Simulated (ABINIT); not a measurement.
# A GW chain in ABINIT: WO3 (Pm-3m), part 3 of 3

Wanted: ground state, empty states, screening and self-energy for WO3 (Pm-3m).

ABINIT 10.8.3; PBEsol and many-body steps on it, plane waves. Known limits of the many-body steps: not at the basis limit; no spin-orbit coupling; coarse k mesh.

So far. Step 4 (Empty states on the mesh, 4×4×4 mesh, 213 bands): On this mesh the gap is 0.585 eV. Step 5 (Screening, 4×4×4 mesh, 205 bands, screening to 179.6 eV): Local fields lower ε∞ by 4 %. On a Γ-centred mesh this coarse the value itself is usually too large, while a short band sum pulls it down.

**6. Self-energy, 4×4×4 mesh, 205 bands, screening to 179.6 eV**

The self-energy is evaluated for the states that the input lists, and the levels follow from it, in one-shot runs by the linearised quasiparticle equation.

This step: G0W0 on PBEsol, plane waves, norm-conserving pseudopotentials.

Contents of run.abi:

```
acell 3*1.0 Angstrom
rprim 
  3.806204750000 0.000000000000 0.000000000000
  0.000000000000 3.806204750000 0.000000000000
  0.000000000000 0.000000000000 3.806204750000
ntypat 2
znucl 74 8
natom 4
typat 1 2 2 2
xred 
  0.000000000000 0.000000000000 0.000000000000
  0.000000000000 0.000000000000 0.500000000000
  0.000000000000 0.500000000000 0.000000000000
  0.500000000000 0.000000000000 0.000000000000
pp_dirpath "pseudos"
pseudos "W.upf, O.upf"
ecut 36
ngkpt 4 4 4
nshiftk 1
shiftk 0 0 0
kptopt 1
chksymbreak 0
istwfk *1
occopt 1
irdwfk 1
optdriver 4
nband 205
gwcalctyp 0
ecutsigx 36
symsigma 1
nkptgw 10
kptgw 
  0.0000000000 0.0000000000 0.0000000000
  0.2500000000 0.0000000000 0.0000000000
  0.5000000000 0.0000000000 0.0000000000
  0.2500000000 0.2500000000 0.0000000000
  0.5000000000 0.2500000000 0.0000000000
  0.5000000000 0.5000000000 0.0000000000
  0.2500000000 0.2500000000 0.2500000000
  0.5000000000 0.2500000000 0.2500000000
  0.5000000000 0.5000000000 0.2500000000
  0.5000000000 0.5000000000 0.5000000000
bdgw 
  8 25
  8 25
  8 25
  8 25
  8 25
  8 25
  8 25
  8 25
  8 25
  8 25
ecuteps 6.6
irdscr 1
ppmodel 1
indata_prefix "in"
outdata_prefix "out"
tmpdata_prefix "tmp"
```

The run is started by

```bash
$ OMP_NUM_THREADS=1 mpirun -n 4 abinit run.abi > log
```

Numbers of over 12 decimals in the logs are rounded to 6 here.

Output:

```text
.Version 10.8.3 of ABINIT. v10.8.2 released Aug 2026.

 Symmetries : space group Pm -3 m (#221); Bravais cP (primitive cubic)
[... echo of the input left out ...]
== DATASET  1 ==================================================================
-   mpi_nproc: 4, omp_nthreads: 1 (-1 if OMP is not activated)

--- !DatasetInfo
iteration_state: {dtset: 1, }
dimensions: {natom: 4, nkpt: 10, mband: 205, nsppol: 1, nspinor: 1, nspden: 1, mpw: 3887, }
cutoff_energies: {ecut:  36.0, pawecutdg:  -1.0, }
electrons: {nelect:   3.20000000E+01, charge:   0.00000000E+00, occopt:   1.00000000E+00, tsmear:   1.00000000E-02, }

 SIGMA: Calculation of the GW corrections

 Based on a program developped by R.W. Godby, V. Olevano, G. Onida, and L. Reining.
 Incorporated in ABINIT by V. Olevano, G.-M. Rignanese, and M. Torrent.
.Using double precision arithmetic ; gwpc =  8

[... cell and pseudopotentials left out ...]
--------------------------------------------------------------------------------

 ==== K-mesh for the wavefunctions ====
 Number of points in the irreducible wedge :    10
[... list of points left out ...]
 Together with 48 symmetry operations and time-reversal symmetry
 yields    64 points in the full Brillouin Zone.

 ==== Q-mesh for screening function ====
 Number of points in the irreducible wedge :    10
[... list of points left out ...]
 Together with 48 symmetry operations and time-reversal symmetry
 yields    64 points in the full Brillouin Zone.

 vcoul_init : cutoff-mode = AUXILIARY_FUNCTION
 q-points for optical limit:   1
     1)      0.000010    0.000020    0.000030
 setmesh: FFT mesh size selected  =    40x   40x   40
          total number of points  =        64000

 Number of electrons calculated from density =   32.0000; Expected =   32.0000
 average of density, n =  0.085996
 r_s =    1.4054
 omega_plasma =   28.2875 [eV]

 === KS Band Gaps ===
  >>>> For spin  1
   Minimum direct gap =   1.6371 [eV], located at k-point      :   0.0000  0.0000  0.0000
   Fundamental gap    =   0.5854 [eV], Top of valence bands at :   0.5000  0.5000  0.5000
                                       Bottom of conduction at :   0.0000  0.0000  0.0000
 SIGMA fundamental parameters:
 PLASMON POLE MODEL  1
 number of plane-waves for SigmaX                 3887
 number of plane-waves for SigmaC and W            305
 number of plane-waves for wavefunctions          3887
 number of bands                                   205
 number of independent spin polarizations            1
 number of spinorial components                      1
 number of k-points in IBZ                          10
 number of q-points in IBZ                          10
 number of symmetry operations                      48
 number of k-points in BZ                           64
 number of q-points in BZ                           64
 number of frequencies for dSigma/dE                 9
 frequency step for dSigma/dE [eV]                0.25
 number of omega for Sigma on real axis              0
 max omega for Sigma on real axis  [eV]           0.00
 zcut for avoiding poles [eV]                     0.10

 EPSILON^-1 parameters (SCR file):
 dimension of the eps^-1 matrix on file            305
 dimension of the eps^-1 matrix used               305
 number of plane-waves for wavefunctions          3887
 number of bands                                   205
 number of q-points in IBZ                          10
 number of frequencies                               2
 number of real frequencies                          1
 number of imag frequencies                          1

 matrix elements of self-energy operator (all in [eV])

 Perturbative Calculation

--- !SelfEnergy_ee
iteration_state: {dtset: 1, }
kpoint     : [   0.000,    0.000,    0.000, ]
spin       : 1
KS_gap     :    1.637
QP_gap     :    2.474
Delta_QP_KS:    0.837
data: !SigmaeeData |
     Band     E0 <VxcDFT>   SigX SigC(E0)      Z dSigC/dE  Sig(E)    E-E0       E
        8   0.601 -18.740 -24.495   5.185   0.747  -0.339 -19.166  -0.426   0.175
        9   0.601 -18.740 -24.495   5.185   0.747  -0.339 -19.166  -0.426   0.175
       10   0.601 -18.740 -24.495   5.185   0.747  -0.339 -19.166  -0.426   0.175
       11   2.546 -19.289 -24.361   4.832   0.741  -0.349 -19.466  -0.178   2.368
       12   2.546 -19.289 -24.361   4.832   0.741  -0.349 -19.466  -0.178   2.368
       13   2.546 -19.289 -24.361   4.832   0.741  -0.349 -19.466  -0.178   2.368
       14   2.670 -20.316 -25.258   4.696   0.753  -0.327 -20.501  -0.185   2.485
       15   2.670 -20.316 -25.258   4.696   0.753  -0.327 -20.501  -0.185   2.485
       16   2.670 -20.316 -25.258   4.696   0.753  -0.327 -20.501  -0.185   2.485
       17   4.307 -16.432 -11.412  -4.207   0.802  -0.247 -15.780   0.652   4.959
[...]
--- !SelfEnergy_ee
iteration_state: {dtset: 1, }
kpoint     : [   0.250,    0.000,    0.000, ]
spin       : 1
KS_gap     :    1.698
QP_gap     :    2.536
Delta_QP_KS:    0.838
data: !SigmaeeData |
     Band     E0 <VxcDFT>   SigX SigC(E0)      Z dSigC/dE  Sig(E)    E-E0       E
[...]
--- !SelfEnergy_ee
iteration_state: {dtset: 1, }
kpoint     : [   0.500,    0.000,    0.000, ]
spin       : 1
KS_gap     :    1.716
QP_gap     :    2.557
Delta_QP_KS:    0.841
data: !SigmaeeData |
     Band     E0 <VxcDFT>   SigX SigC(E0)      Z dSigC/dE  Sig(E)    E-E0       E
[...]
--- !SelfEnergy_ee
iteration_state: {dtset: 1, }
kpoint     : [   0.250,    0.250,    0.000, ]
spin       : 1
KS_gap     :    3.280
QP_gap     :    4.175
Delta_QP_KS:    0.895
data: !SigmaeeData |
     Band     E0 <VxcDFT>   SigX SigC(E0)      Z dSigC/dE  Sig(E)    E-E0       E
[...]
--- !SelfEnergy_ee
iteration_state: {dtset: 1, }
kpoint     : [   0.500,    0.250,    0.000, ]
spin       : 1
KS_gap     :    3.208
QP_gap     :    4.113
Delta_QP_KS:    0.904
data: !SigmaeeData |
     Band     E0 <VxcDFT>   SigX SigC(E0)      Z dSigC/dE  Sig(E)    E-E0       E
[...]
--- !SelfEnergy_ee
iteration_state: {dtset: 1, }
kpoint     : [   0.500,    0.500,    0.000, ]
spin       : 1
KS_gap     :    4.131
QP_gap     :    5.119
Delta_QP_KS:    0.987
data: !SigmaeeData |
     Band     E0 <VxcDFT>   SigX SigC(E0)      Z dSigC/dE  Sig(E)    E-E0       E
[...]
--- !SelfEnergy_ee
iteration_state: {dtset: 1, }
kpoint     : [   0.250,    0.250,    0.250, ]
spin       : 1
KS_gap     :    3.919
QP_gap     :    4.809
Delta_QP_KS:    0.890
data: !SigmaeeData |
     Band     E0 <VxcDFT>   SigX SigC(E0)      Z dSigC/dE  Sig(E)    E-E0       E
[...]
--- !SelfEnergy_ee
iteration_state: {dtset: 1, }
kpoint     : [   0.500,    0.250,    0.250, ]
spin       : 1
KS_gap     :    3.964
QP_gap     :    4.895
Delta_QP_KS:    0.930
data: !SigmaeeData |
     Band     E0 <VxcDFT>   SigX SigC(E0)      Z dSigC/dE  Sig(E)    E-E0       E
[...]
--- !SelfEnergy_ee
iteration_state: {dtset: 1, }
kpoint     : [   0.500,    0.500,    0.250, ]
spin       : 1
KS_gap     :    4.660
QP_gap     :    5.644
Delta_QP_KS:    0.983
data: !SigmaeeData |
     Band     E0 <VxcDFT>   SigX SigC(E0)      Z dSigC/dE  Sig(E)    E-E0       E
[...]
--- !SelfEnergy_ee
iteration_state: {dtset: 1, }
kpoint     : [   0.500,    0.500,    0.500, ]
spin       : 1
KS_gap     :    5.511
QP_gap     :    6.522
Delta_QP_KS:    1.012
data: !SigmaeeData |
     Band     E0 <VxcDFT>   SigX SigC(E0)      Z dSigC/dE  Sig(E)    E-E0       E
[...]
21  16.273 -22.167 -13.919  -6.634   0.698  -0.432 -21.040   1.127  17.401
       22  16.273 -22.167 -13.919  -6.634   0.698  -0.432 -21.040   1.127  17.401
       23  17.461 -11.316  -5.390  -5.502   0.805  -0.242 -10.974   0.342  17.804
       24  17.461 -11.316  -5.390  -5.502   0.805  -0.242 -10.974   0.342  17.804
       25  17.461 -11.316  -5.390  -5.502   0.805  -0.242 -10.974   0.342  17.804

 New Fermi energy :        1.579501E-01 Ha ,    4.298040E+00 eV

 === QP Band Gaps ===
  >>>> For spin  1
   Minimum direct gap =   2.4740 [eV], located at k-point      :   0.0000  0.0000  0.0000
   Fundamental gap    =   1.3225 [eV], Top of valence bands at :   0.5000  0.5000  0.5000
                                       Bottom of conduction at :   0.0000  0.0000  0.0000

== END DATASET(S) ==============================================================
================================================================================

 -outvars: echo values of variables after computation  --------
           etotal      0.0000000000E+00
            nband         205
             nkpt          10
          spgroup         221
 [... the other variables as echoed above ...]

 Calculation completed.
```

Elapsed: 15 min, on 4 MPI ranks of Arm Neoverse V1, shared host; peak memory 1.7 GiB.

This step gave:

* G0W0 gap on the mesh: 1.322 eV
* starting gap on the mesh: 0.5854 eV
* k of the valence top: 0.5, 0.5, 0.5
* k of the conduction bottom: 0, 0, 0
* Z at the valence top: 0.743
* Z at the conduction bottom: 0.802
* least direct G0W0 gap on the computed points: 2.474 eV

The gap on the mesh goes from 0.59 eV to 1.32 eV, a correction of +0.74 eV.

Limits: finite bands, cutoff and mesh; no spin-orbit coupling; coarse k mesh. v1 is the top filled band, c1 the lowest empty one. The levels before and after the correction (eV, zero at the valence-band top of each column):

|  | conduction bottom | valence top |
| --- | --- | --- |
| Kohn-Sham | 0.59 | 0.00 |
| G0W0 | 1.32 | 0.00 |

|  | level | energy (eV) |
| --- | --- | --- |
| Kohn-Sham | Γ v3-v1 | -1.052 |
| Kohn-Sham | Γ c1-c3 | 0.585 |
| Kohn-Sham | (0.5 0.5 0.5) v3-v1 | 0.000 |
| Kohn-Sham | (0.5 0.5 0.5) c1-c3 | 5.511 |
| G0W0 | Γ v3-v1 | -1.152 |
| G0W0 | Γ c1-c3 | 1.322 |
| G0W0 | (0.5 0.5 0.5) v3-v1 | 0.000 |
| G0W0 | (0.5 0.5 0.5) c1-c3 | 6.522 |

**7. Where the time went**

Times are wall times on 4 MPI ranks of Arm Neoverse V1, shared host, good to a factor of about two.

```csv
step,time,share,memory (GiB)
ground state,21 s,2 %,0.3
bands along the symmetry lines,25 s,2 %,0.32
empty states on the mesh,2.2 min,11 %,3.4
screening,2.2 min,11 %,1.4
self-energy,15 min,74 %,1.7
```

**8. Outcome**

```json
{
 "PBEsol gap": "0.59 eV, indirect",
 "G0W0 gap on the mesh": "1.32 eV",
 "GW settings": "4×4×4 mesh, 205 bands, screening to 179.6 eV, Godby-Needs plasmon pole",
 "known limits": "not at the basis limit; no spin-orbit coupling; coarse k mesh"
}
```

G0W0 moves the gap on the mesh from 0.59 eV to 1.32 eV (+0.74 eV), with Z of 0.74 and 0.80 at the edges. Local fields lower the RPA ε∞ on this mesh from 16.43 to 15.72; a Γ-centred mesh this coarse tends to raise both, most where the direct gap is narrow, while a short band sum lowers them. The dearest step here is «self-energy». Bands and cutoff are finite, so the gap is not at the basis limit. The miss can reach some tenths of an eV and take either sign; the mesh is an error of its own. The 4×4×4 mesh is coarse for this cell, which bears on the long-range parts of exchange and screening. The many-body steps are scalar-relativistic: spin-orbit coupling is not in them.

[Paths, hosts, dates, memory and timing lines, banners, echoed tables and standing remarks are left out of the program output.]

[Logs are printed without paths, hosts, clocks, repeated set-up lines and the standing remarks that a program may print on its own settings, such as how far it seeks lower states.]

[Runs of the session that timed out or met a known fault of the program may be left out.]

[Hosts, paths, dates, database ids (printed as entryN), source tags and the programs' standing remarks are cut or masked in the printed files.]

[G0W0 gaps are taken among the corrected bands and points alone; a level outside them can change the order at an edge.]

[Where the unnamed code stands beside ABINIT at settings called matched, ABINIT's density can come from a denser mesh and the files from another edition; pairs whose starting gaps differed by over 0.03 eV were left out, so agreement reads better than it is.]
